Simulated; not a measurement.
# Charge state +1 of F_N in Si3N4 (P6_3/m)

Aim: the structure, spin and electronic states of F_N in Si3N4 (P6_3/m) with charge +1. The model is a cell of 126 host atoms with 1 N taken out and 1 F put in.

Main program and level: unnamed code; plane-wave PAW DFT, PBEsol; relaxation and single points of a defect supercell at fixed charge in a uniform background.

### 1. The starting structure

The cell holds 126 atoms: 54 Si, 71 N and 1 F. Cell: a = 13.206 Å, b = 13.206 Å, c = 8.731 Å, α = 90.0°, β = 90.0°, γ = 120.0°. It derives from Si3N4 (space group P6_3/m). Nearest the centre at fractional (0.576, 0.453, 0.583): F83 at 0.00 Å, Si101 at 1.74 Å, Si59 at 1.74 Å, Si56 at 1.74 Å, N62 at 2.78 Å, N123 at 2.82 Å, N81 at 2.82 Å, N116 at 2.82 Å. The cell carries charge +1.

Known beforehand: the electronic dielectric constant, (4.29, 4.29, 4.37), and the static one, (8.29, 8.29, 8.25), from a response run on this crystal (DFPT, PBEsol) at that run's own cell.

The cell's shortest repeat is 8.7 Å.

Spin is on, and the cell's moment is fixed at 1 μB.

### 2. Relaxation, PBEsol

Each atom starts 0.05 Å or so off its site in a random direction: a symmetric start keeps its symmetry, and would miss off-centre moves and Jahn–Teller distortions. Forces are taken at one point at (¼, ¼, ¼). The cell holds 1 electron fewer than the neutral one, with a uniform background that keeps it neutral on the whole. The electron count is odd, so at least one spin is unpaired; this run locks the moment at 1 μB.

Input file qp1_M1.relax/input.yaml:

```yaml
crystal:
  lattice:
    - [11.43668588, 6.60297367, 0.0]
    - [-11.43668588, 6.60297367, 0.0]
    - [0.0, 0.0, 2.91025578]
  atoms:
    - { symbol: Si, position: [0.01950046, 0.80655545, 0.75] }
    - { symbol: Si, position: [0.3528338, 0.47322211, 0.75] }
    - { symbol: Si, position: [0.68616713, 0.13988878, 0.75] }
    - { symbol: Si, position: [0.21294502, 0.01950046, 0.25] }
    - { symbol: Si, position: [0.54627835, 0.68616713, 0.25] }
    - { symbol: Si, position: [0.87961168, 0.3528338, 0.25] }
    - { symbol: Si, position: [0.13988878, 0.45372165, 0.25] }
    - { symbol: Si, position: [0.47322211, 0.12038832, 0.25] }
    - { symbol: Si, position: [0.80655545, 0.78705498, 0.25] }
    - { symbol: Si, position: [0.19344455, 0.21294502, 0.75] }
    - { symbol: Si, position: [0.52677789, 0.87961168, 0.75] }
    - { symbol: Si, position: [0.86011122, 0.54627835, 0.75] }
    - { symbol: Si, position: [0.12038832, 0.6471662, 0.75] }
    - { symbol: Si, position: [0.45372165, 0.31383287, 0.75] }
    - { symbol: Si, position: [0.78705498, 0.98049954, 0.75] }
    - { symbol: Si, position: [0.31383287, 0.86011122, 0.25] }
    - { symbol: Si, position: [0.6471662, 0.52677789, 0.25] }
    - { symbol: Si, position: [0.98049954, 0.19344455, 0.25] }
    - { symbol: "N", position: [0.0, 0.66666667, 0.75] }
    - { symbol: "N", position: [0.33333333, 0.33333333, 0.75] }
    - { symbol: "N", position: [0.66666667, 0.0, 0.75] }
    - { symbol: "N", position: [0.0, 0.33333333, 0.25] }
    - { symbol: "N", position: [0.33333333, 0.0, 0.25] }
    - { symbol: "N", position: [0.66666667, 0.66666667, 0.25] }
    - { symbol: "N", position: [0.21345843, 0.45653274, 0.75] }
    - { symbol: "N", position: [0.54679176, 0.12319941, 0.75] }
    - { symbol: "N", position: [0.8801251, 0.78986608, 0.75] }
    - { symbol: "N", position: [0.09025902, 0.8801251, 0.25] }
    - { symbol: "N", position: [0.42359235, 0.54679176, 0.25] }
    - { symbol: "N", position: [0.75692569, 0.21345843, 0.25] }
    - { symbol: "N", position: [0.12319941, 0.57640765, 0.25] }
    - { symbol: "N", position: [0.45653274, 0.24307431, 0.25] }
    - { symbol: "N", position: [0.78986608, 0.90974098, 0.25] }
    - { symbol: "N", position: [0.21013392, 0.09025902, 0.75] }
    - { symbol: "N", position: [0.54346726, 0.75692569, 0.75] }
    - { symbol: "N", position: [0.87680059, 0.42359235, 0.75] }
    - { symbol: "N", position: [0.1198749, 0.21013392, 0.25] }
    - { symbol: "N", position: [0.45320824, 0.87680059, 0.25] }
    - { symbol: "N", position: [0.78654157, 0.54346726, 0.25] }
    - { symbol: "N", position: [0.24307431, 0.78654157, 0.75] }
    - { symbol: "N", position: [0.57640765, 0.45320824, 0.75] }
    - { symbol: "N", position: [0.90974098, 0.1198749, 0.75] }
  supercell: [1, 1, 3]
  defects: [{ substitution: { at: 82, symbol: F } }]
total_charge: 1
basis:
  ecutwfc: 420
  xc_grid: 2
hamiltonian:
  xc: pbesol
  pseudopotentials: { kind: paw, paw: { folder: soft_1 }, xc_functional: pbe }
kpoints:
  mp_grid: { grid: [1, 1, 1], shift: [0.25, 0.25, 0.25] }
magnetization:
  spin_polarized: true
  initial_magnetization: 1
  spin_locking: { lock_magnetization: hard }
scf:
  occupations: { method: fixed }
  max_iter: 100
output:
  forces: true
  charged_corrections: { epsilon: [4.29, 4.29, 4.37], static_epsilon: [8.29, 8.29, 8.25] }
relax:
  f_tol: 0.02
  max_steps: 80
  random_displacement: { amplitude: 0.05, seed: 9579 }
checkpoint:
  write: "../qp1_M1.relax.run"
  compress: false
  write_wavefunctions: true
  write_every: 100000
```

Run with:

```sh
dft run input.yaml --threads 8 --pin off --max-ram 22609MiB --backend cpu --events-out ev --progress --plain --runs-dir out
```

Numbers of over 12 decimals in the logs are rounded to 6 here.

What it wrote:

```text
[... repeated set-up lines and file paths are left out, and long positions are rounded to six places ...]
Engine: dft, aarch64-unknown-linux-gnu
Pseudopotentials: kind: paw
Pseudopotential: Si, paw, valence charge 4, recommended cutoff 420 eV (normal), soft_1/Si.paw
Pseudopotential: N, paw, valence charge 5, recommended cutoff 420 eV (normal), soft_1/N.paw
Pseudopotential: F, paw, valence charge 7, recommended cutoff 420 eV (normal), soft_1/F.paw
Functional definition: PBEsol
  exchange = pbesol_x
  correlation = pbesol_c
Crystal: 126 atoms, lattice volume = 1318.628 Å³
Basis set: ecut = 420 eV, 25805 PW (Γ), exchange–correlation on 180×180×120 points (8 copies of the dense FFT grid, shifted against one another)
Bands: 415, of which v1, the nominal top of the filled ones, is band 289 counted from 1 (288 counted from 0)
Symmetry: 1 space group operations
k-points: 1
Non-local potential: Si, projectors of the file, l = 0: 2, l = 1: 2, l = 2: 1
Non-local potential: N, projectors of the file, l = 0: 2, l = 1: 2, l = 2: 1
Non-local potential: F, projectors of the file, l = 0: 2, l = 1: 2, l = 2: 1
PAW form: soft (Blöchl's): semilocal exchange-correlation on the pseudo side does not see the compensation charge
PAW frozen core: Si, regenerated for the run's functional, and the local potential with it (the file was generated under x = pbe(κ = 0.804, μ = 0.219515), c = pbe(β = 0.066725))
PAW frozen core: N, regenerated for the run's functional, and the local potential with it (the file was generated under x = pbe(κ = 0.804, μ = 0.219515), c = pbe(β = 0.066725))
PAW frozen core: F, regenerated for the run's functional, and the local potential with it (the file was generated under x = pbe(κ = 0.804, μ = 0.219515), c = pbe(β = 0.066725))
PAW one-centre angular grid: Si, 110 points (default); XC on 64 Gauss nodes
PAW one-centre angular grid: N, 110 points (default); XC on 64 Gauss nodes
PAW one-centre angular grid: F, 110 points (default); XC on 64 Gauss nodes
Initial density: superposition of atomic densities (chi_scale 0.1, normalization cell, long waves kept (reshape's long-wave potential 0.56 eV rms))
Starting moments: Σ|m| = 1 μB on 126 of 126 sites
Initial wavefunctions: pseudopotential atomic-orbital guess
Functional: x = pbesol(κ = 0.804, μ = 0.123457), c = pbesol(β = 0.046)
SCF iter   1: F=—  HF=-61502.078241 eV  |F-HF|=—  |Δ(HF+E_count)|=         —  Δρ=7.98e-2 (↑7.94e-2 ↓7.98e-2)  dr2=3.91e2  dr2_m=1.36e-2  M=1.000 μB ∫|m|=1.003 μB  β_m=0.30  ethr=3.10e-3  ⟨swp⟩=6.0  Hψ=3314  notcnv=0  defer=240
preconditioner: auto → Resta (q_TF=auto, 2.377 Å⁻¹)  ε∞=3.6  [insulator: Δε(μ)=0.067 eV  Ē_g=15.371 eV  n_scr=282 (ndim 8)  ℏωp=24.6 eV  f_vac=0.009  ε∞_Penn≈3.6]
spin=Collinear: Resta preconditioning applied to the charge; magnetization (m = ρ↑ − ρ↓) channel mixes plain (no charge-response kernel on spin).
SCF iter   2: F=—  HF=-61410.999048 eV  |F-HF|=—  |Δ(HF+E_count)|=    9.11e1  Δρ=3.90e-2 (↑3.83e-2 ↓3.90e-2)  dr2=9.27e1  dr2_m=3.32e-2  M=1.000 μB ∫|m|=1.011 μB  β_m=0.42  ethr=3.10e-3  ⟨swp⟩=4.5  Hψ=2195  notcnv=0  defer=245
SCF iter   3: F=—  HF=-61385.338365 eV  |F-HF|=—  |Δ(HF+E_count)|=    2.57e1  Δρ=1.53e-2 (↑1.51e-2 ↓1.53e-2)  dr2=8.32e0  dr2_m=1.17e-2  M=1.000 μB ∫|m|=1.025 μB  β_m=0.54  ethr=3.10e-3  ⟨swp⟩=7.0  Hψ=2322  notcnv=0  defer=247
SCF iter   4: F=—  HF=-61383.690618 eV  |F-HF|=—  |Δ(HF+E_count)|=    1.65e0  Δρ=6.25e-3 (↑6.25e-3 ↓6.19e-3)  dr2=1.21e0  dr2_m=2.52e-3  M=1.000 μB ∫|m|=1.034 μB  β_m=0.59  ethr=1.44e-3  ⟨swp⟩=7.5  Hψ=1909  notcnv=0  defer=248
SCF iter   5: F=—  HF=-61383.529955 eV  |F-HF|=—  |Δ(HF+E_count)|=   1.61e-1  Δρ=1.37e-3 (↑1.34e-3 ↓1.37e-3)  dr2=9.52e-2  dr2_m=2.16e-4  M=1.000 μB ∫|m|=1.041 μB  β_m=0.78  ethr=2.09e-4  ⟨swp⟩=5.5  Hψ=1440  notcnv=0  defer=249
SCF iter   6: F=—  HF=-61383.548740 eV  |F-HF|=—  |Δ(HF+E_count)|=   1.88e-2  Δρ=3.91e-4 (↑3.91e-4 ↓3.80e-4)  dr2=1.01e-2  dr2_m=1.38e-5  M=1.000 μB ∫|m|=1.041 μB  β_m=0.83  ethr=1.65e-5  ⟨swp⟩=7.5  Hψ=1401  notcnv=0  defer=249
SCF iter   7: F=—  HF=-61383.555099 eV  |F-HF|=—  |Δ(HF+E_count)|=   6.36e-3  Δρ=2.29e-4 (↑2.29e-4 ↓2.24e-4)  dr2=3.00e-3  dr2_m=5.31e-6  M=1.000 μB ∫|m|=1.041 μB  β_m=0.81  ethr=1.75e-6  ⟨swp⟩=3.0  Hψ=1169  notcnv=0  defer=249
SCF iter   8: F=—  HF=-61383.555745 eV  |F-HF|=—  |Δ(HF+E_count)|=   6.45e-4  Δρ=7.63e-5 (↑7.63e-5 ↓7.11e-5)  dr2=3.61e-4  dr2_m=1.49e-6  M=1.000 μB ∫|m|=1.041 μB  β_m=0.87  ethr=5.19e-7  ⟨swp⟩=2.5  Hψ=1412  notcnv=0  defer=249
SCF iter   9: F=—  HF=-61383.556160 eV  |F-HF|=—  |Δ(HF+E_count)|=   4.15e-4  Δρ=2.35e-5 (↑2.35e-5 ↓2.32e-5)  dr2=3.66e-5  dr2_m=2.06e-7  M=1.000 μB ∫|m|=1.041 μB  β_m=0.93  ethr=6.26e-8  ⟨swp⟩=2.5  Hψ=1166  notcnv=0  defer=249
SCF iter  10: F=—  HF=-61383.556203 eV  |F-HF|=—  |Δ(HF+E_count)|=   4.28e-5  Δρ=1.53e-5 (↑1.53e-5 ↓1.45e-5)  dr2=1.08e-5  dr2_m=1.46e-8  M=1.000 μB ∫|m|=1.040 μB  β_m=0.80  ethr=1.73e-9  ⟨swp⟩=4.5  Hψ=2428  notcnv=0
SCF iter  11: F=-61383.556202 eV  HF=-61383.556202 eV  |F-HF|=1.24e-7  |Δ(HF+E_count)|=   5.51e-7  Δρ=3.16e-6 (↑3.00e-6 ↓3.16e-6)  dr2=4.75e-7  dr2_m=6.36e-9  M=1.000 μB ∫|m|=1.040 μB  ethr=1.73e-9  ⟨swp⟩=3.5  Hψ=1991  notcnv=0
SCF 1 converged in 11 iterations: F = -61383.556202 eV  dr2 = 4.75e-7
  greatest PAW one-centre occupation: 0.967 electrons in one spin orbital (limit 2), on the F atom at site 82 (counted from 0), in its partial waves of l = 0
relax step   1: F+E_penalty+E_count = -61383.55620241 eV  Δ(F+E_penalty+E_count) = +0.000e0 eV  max|allowed force component| = 7.126e0 eV/Å  Δτ_max = 0.0000 Å  (11 SCF iters, dr2 threshold 1.00e-5 eV, accepted)
[... the SCF cycles and remarks between the steps are left out from here to the last step ...]
relax step   2: F+E_penalty+E_count = -61387.74985185 eV  Δ(F+E_penalty+E_count) = -4.194e0 eV  max|allowed force component| = 4.390e0 eV/Å  Δτ_max = 0.0840 Å  (6 SCF iters, dr2 threshold 1.00e-4 eV, accepted)
relax step   3: F+E_penalty+E_count = -61390.22355838 eV  Δ(F+E_penalty+E_count) = -2.474e0 eV  max|allowed force component| = 8.077e-1 eV/Å  Δτ_max = 0.1888 Å  (6 SCF iters, dr2 threshold 1.00e-4 eV, accepted)
relax step   4: F+E_penalty+E_count = -61390.49984201 eV  Δ(F+E_penalty+E_count) = -2.763e-1 eV  max|allowed force component| = 9.995e-1 eV/Å  Δτ_max = 0.1616 Å  (6 SCF iters, dr2 threshold 4.08e-5 eV, accepted)
relax step   5: F+E_penalty+E_count = -61390.68784899 eV  Δ(F+E_penalty+E_count) = -1.880e-1 eV  max|allowed force component| = 6.914e-1 eV/Å  Δτ_max = 0.1951 Å  (6 SCF iters, dr2 threshold 6.24e-5 eV, accepted)
[...]
relax step  10: F+E_penalty+E_count = -61390.97847925 eV  Δ(F+E_penalty+E_count) = -7.237e-3 eV  max|allowed force component| = 4.029e-1 eV/Å  Δτ_max = 0.0971 Å  (5 SCF iters, dr2 threshold 3.33e-5 eV, accepted)
relax step  11: F+E_penalty+E_count = -61391.00366834 eV  Δ(F+E_penalty+E_count) = -2.519e-2 eV  max|allowed force component| = 3.392e-1 eV/Å  Δτ_max = 0.1500 Å  (6 SCF iters, dr2 threshold 5.90e-5 eV, accepted)
relax step  12: F+E_penalty+E_count = -61391.04706127 eV  Δ(F+E_penalty+E_count) = -4.339e-2 eV  max|allowed force component| = 3.867e-1 eV/Å  Δτ_max = 0.0791 Å  (5 SCF iters, dr2 threshold 8.15e-5 eV, accepted)
relax step  13: F+E_penalty+E_count = -61390.99447023 eV  Δ(F+E_penalty+E_count) = +5.259e-2 eV  max|allowed force component| = 6.951e-1 eV/Å  Δτ_max = 0.1976 Å  (6 SCF iters, dr2 threshold 1.00e-4 eV, rejected (line search))
relax step  14: F+E_penalty+E_count = -61391.07597104 eV  Δ(F+E_penalty+E_count) = -2.891e-2 eV  max|allowed force component| = 2.881e-1 eV/Å  Δτ_max = 0.0932 Å  (9 SCF iters, accepted)
relax step  15: F+E_penalty+E_count = -61391.09213063 eV  Δ(F+E_penalty+E_count) = -1.616e-2 eV  max|allowed force component| = 6.065e-2 eV/Å  Δτ_max = 0.0762 Å  (5 SCF iters, dr2 threshold 4.60e-5 eV, accepted)
relax step  16: F+E_penalty+E_count = -61391.09389739 eV  Δ(F+E_penalty+E_count) = -1.767e-3 eV  max|allowed force component| = 3.338e-2 eV/Å  Δτ_max = 0.0315 Å  (7 SCF iters, accepted)
relax step  17: F+E_penalty+E_count = -61391.09413102 eV  Δ(F+E_penalty+E_count) = -2.336e-4 eV  max|allowed force component| = 2.054e-2 eV/Å  Δτ_max = 0.0133 Å  (6 SCF iters, accepted)
SCF iter   1: F=—  HF=-61391.095030 eV  |F-HF|=—  |Δ(HF+E_count)|=         —  Δρ=1.32e-4 (↑1.16e-4 ↓1.32e-4)  dr2=5.07e-4  dr2_m=1.30e-5  M=1.000 μB ∫|m|=1.035 μB  β_m=0.30  ethr=8.39e-7  ⟨swp⟩=5.0  Hψ=1591  notcnv=0  defer=249
SCF iter   2: F=—  HF=-61391.094933 eV  |F-HF|=—  |Δ(HF+E_count)|=   9.68e-5  Δρ=8.99e-5 (↑8.03e-5 ↓8.99e-5)  dr2=2.42e-4  dr2_m=6.73e-6  M=1.000 μB ∫|m|=1.035 μB  β_m=0.62  ethr=8.79e-8  ⟨swp⟩=2.0  Hψ=1274  notcnv=0  defer=242
SCF iter   3: F=—  HF=-61391.094846 eV  |F-HF|=—  |Δ(HF+E_count)|=   8.75e-5  Δρ=1.05e-5 (↑1.05e-5 ↓9.71e-6)  dr2=3.43e-6  dr2_m=6.84e-8  M=1.000 μB ∫|m|=1.035 μB  β_m=0.68  ethr=4.19e-8  ⟨swp⟩=2.0  Hψ=1162  notcnv=0  defer=242
SCF iter   4: F=—  HF=-61391.094364 eV  |F-HF|=—  |Δ(HF+E_count)|=   4.82e-4  Δρ=3.52e-6 (↑3.52e-6 ↓3.31e-6)  dr2=5.14e-7  dr2_m=6.51e-9  M=1.000 μB ∫|m|=1.035 μB  β_m=0.76  ethr=5.95e-10  ⟨swp⟩=2.5  Hψ=1166  notcnv=0  defer=242
SCF iter   5: F=-61391.094364 eV  HF=-61391.094364 eV  |F-HF|=2.63e-9  |Δ(HF+E_count)|=   7.28e-8  Δρ=1.26e-6 (↑1.24e-6 ↓1.26e-6)  dr2=7.98e-8  dr2_m=3.92e-10  M=1.000 μB ∫|m|=1.035 μB  ethr=1.73e-11  ⟨swp⟩=4.0  Hψ=2423  notcnv=0
SCF 18 converged in 5 iterations: F = -61391.094364 eV  dr2 = 7.98e-8
relax step  18: F+E_penalty+E_count = -61391.09436422 eV  Δ(F+E_penalty+E_count) = -2.332e-4 eV  max|allowed force component| = 3.505e-3 eV/Å  Δτ_max = 0.0070 Å  (5 SCF iters, accepted)
NSCF: frozen V_eff on 1 k-points
the band table was solved once a step of the walk had ended and its energy, with any forces and stress, was formed, with the checks that follow a solve (4291 applications of the Hamiltonian). They found nothing against the state; [...]
SCF converged after 5 iterations
Magnetization: 1.0000 μB (289.0000 up, 288.0000 down)
Absolute magnetization: 1.0373 μB (∫|ρ↑−ρ↓|, with the PAW one-centre terms)
Spin contamination: 0.0020 ħ² per cell (⟨S²⟩ above its minimum at these occupations)
Per-site moments (μB) at R_I (Å): [(2.458889666131835e-5, 0.716257), (1.2313089168857025e-5, 0.716217), (1.1136751527728518e-5, 0.714286), [... 123 left out ...]
Free energy (F): -61391.094364 eV
Harris-Foulkes:  -61391.094364 eV  (|F-HF|=2.63e-9)
Internal energy: -61391.094364 eV  (E = F + TS)
E sigma→0 (E₀):  -61391.094364 eV
Fermi energy:    9.886006 (↑ 9.886006, ↓ 7.884997) eV
--- Per-component energies (eV) ---
  E_band       = 440.208110
  E_kinetic    = 12008.347306
  E_local      = -18802.363038  (includes V_loc(G=0)·N_el)
  E_nonlocal   = 3723.360926
  E_hartree    = 6651.950074
  E_xc         = -7382.380960
  E_vxc        = -8143.526782  (∫ρ·V_xc dr)
  E_paw        = -35869.054153  (= ΣΔE_a)
  E_vpaw       = -1649.576146  (= ΣTr[D̂ρ^β])
  E_aug_tail   = 0.064407  (compensation charges beyond the density's cutoff)
  E_ewald      = -21724.760662
  E_core_change = 3.741736  (= ΣΔE_core)
  E_smearing   = -0.000000  (= −TS)
  E_closure    = -0.000000  (closes the sum)
  E_deformation_potential = 16.263306  (in the stress; not in F)
  Σ components = -61391.094364   (vs F -61391.094364, Δ=0.00e0)
--- Forces (eV/Å), atoms counted from 1 ---
  atom   1  Si    -0.00070183     0.00088719     0.00089012
  atom   2  Si    -0.00067936     0.00068780    -0.00126232
  [... 53 atoms left out ...]
  atom  56  Si     0.00164518    -0.00092473    -0.00350521
  [... 2 atoms left out ...]
  atom  59  Si    -0.00015521    -0.00246451     0.00160178
  [... 2 atoms left out ...]
  atom  62  N     -0.00034962    -0.00016394     0.00075775
  [... 11 atoms left out ...]
  atom  74  N      0.00025749    -0.00101802     0.00160583
  [... 6 atoms left out ...]
  atom  81  N     -0.00139058     0.00116571     0.00296652
  [... 1 atom left out ...]
  atom  83  F      0.00087094     0.00011999    -0.00131965
  [... 17 atoms left out ...]
  atom 101  Si     0.00181950    -0.00059040     0.00118631
  [... 6 atoms left out ...]
  atom 108  N      0.00053944    -0.00059765    -0.00062215
  [... 7 atoms left out ...]
  atom 116  N     -0.00046434    -0.00131254    -0.00047219
  [... 6 atoms left out ...]
  atom 123  N      0.00078343     0.00054679    -0.00068835
  [... 3 atoms left out ...]
  max |Σ_I F_I| component: 4.82e-5 eV/Å
--- Charged-cell corrections in eV (Makov–Payne, q = +1.000 e, ε = [8.290, 8.290, 8.250]) ---
  F (periodic)     = -61391.094364  (uncorrected; the corrections below are reported, never added to it)
  E_corr1          = +0.218289  (monopole, q²α_M/2ε̄L, of the cell on which ε is isotropic)
  F Makov-Payne    = -61390.876075  (F + E_corr1; no measured alignment; for a localised charge, not one spread in a band: unchecked)
  no potential alignment in this run, which stands beside a crystal: run the host's input off dft write-host-input, and read the two finished runs by dft place-levels (neither reads a slab, a wire or a sheet, whose cell leaves a vacuum)
--- Band table (eV) ---
  k-point 0 ↑: bands = ["-17.1128", "-10.0194", "-9.6981", "-9.6520", [... 407 left out ...] "17.1221", "17.1475", "17.1754", "17.1919"]
  k-point 0 ↓: bands = ["-16.9755", "-10.0182", "-9.6903", "-9.6507", [... 407 left out ...] "17.1315", "17.1617", "17.1879", "17.2026"]
--- Relaxed structure (18 steps of the walk, 16 accepted, 0 SCFs on fresh bases) ---
  F+E_penalty+E_count = -61391.09436422 eV   max|allowed force component| = 3.505e-3 eV/Å
  atoms:
    - { symbol: Si, position: [0.020247, 0.808605, 0.252165] }
    - { symbol: Si, position: [0.352717, 0.473025, 0.250260] }
    [... 53 atoms left out ...]
    - { symbol: Si, position: [0.392001, 0.250585, 0.579181] }
    [... 2 atoms left out ...]
    - { symbol: Si, position: [0.648371, 0.528668, 0.405193] }
    [... 2 atoms left out ...]
    - { symbol: N, position: [0.324123, 0.330302, 0.583329] }
    [... 11 atoms left out ...]
    - { symbol: N, position: [0.447502, 0.232265, 0.410458] }
    [... 6 atoms left out ...]
    - { symbol: N, position: [0.784197, 0.541035, 0.419861] }
    [... 1 atom left out ...]
    - { symbol: F, position: [0.547339, 0.437188, 0.524819] }
    [... 17 atoms left out ...]
    - { symbol: Si, position: [0.655196, 0.534219, 0.757660] }
    [... 6 atoms left out ...]
    - { symbol: N, position: [0.669680, 0.671946, 0.758146] }
    [... 7 atoms left out ...]
    - { symbol: N, position: [0.453860, 0.239572, 0.746573] }
    [... 6 atoms left out ...]
    - { symbol: N, position: [0.793012, 0.548432, 0.754950] }
    [... 3 atoms left out ...]
```

Elapsed: 9.3 min, on 8 threads of Arm Neoverse V2, shared host; peak memory 5.6 GiB; 71 min of CPU time.

(Continued in part 2 of 2.)

[Logs are printed without paths, hosts, clocks, repeated set-up lines and the standing remarks that a program may print on its own settings, such as how far it seeks lower states.]

[Hosts, paths, dates, database ids (printed as entryN), source tags and the programs' standing remarks are cut or masked in the printed files.]

[A defect's name tells the site on which it was built; relaxed atoms can leave that site.]

[For some hosts the program warned that the k-mesh of the response run may be too coarse for force constants and the static dielectric constant; such warnings are not shown here.]
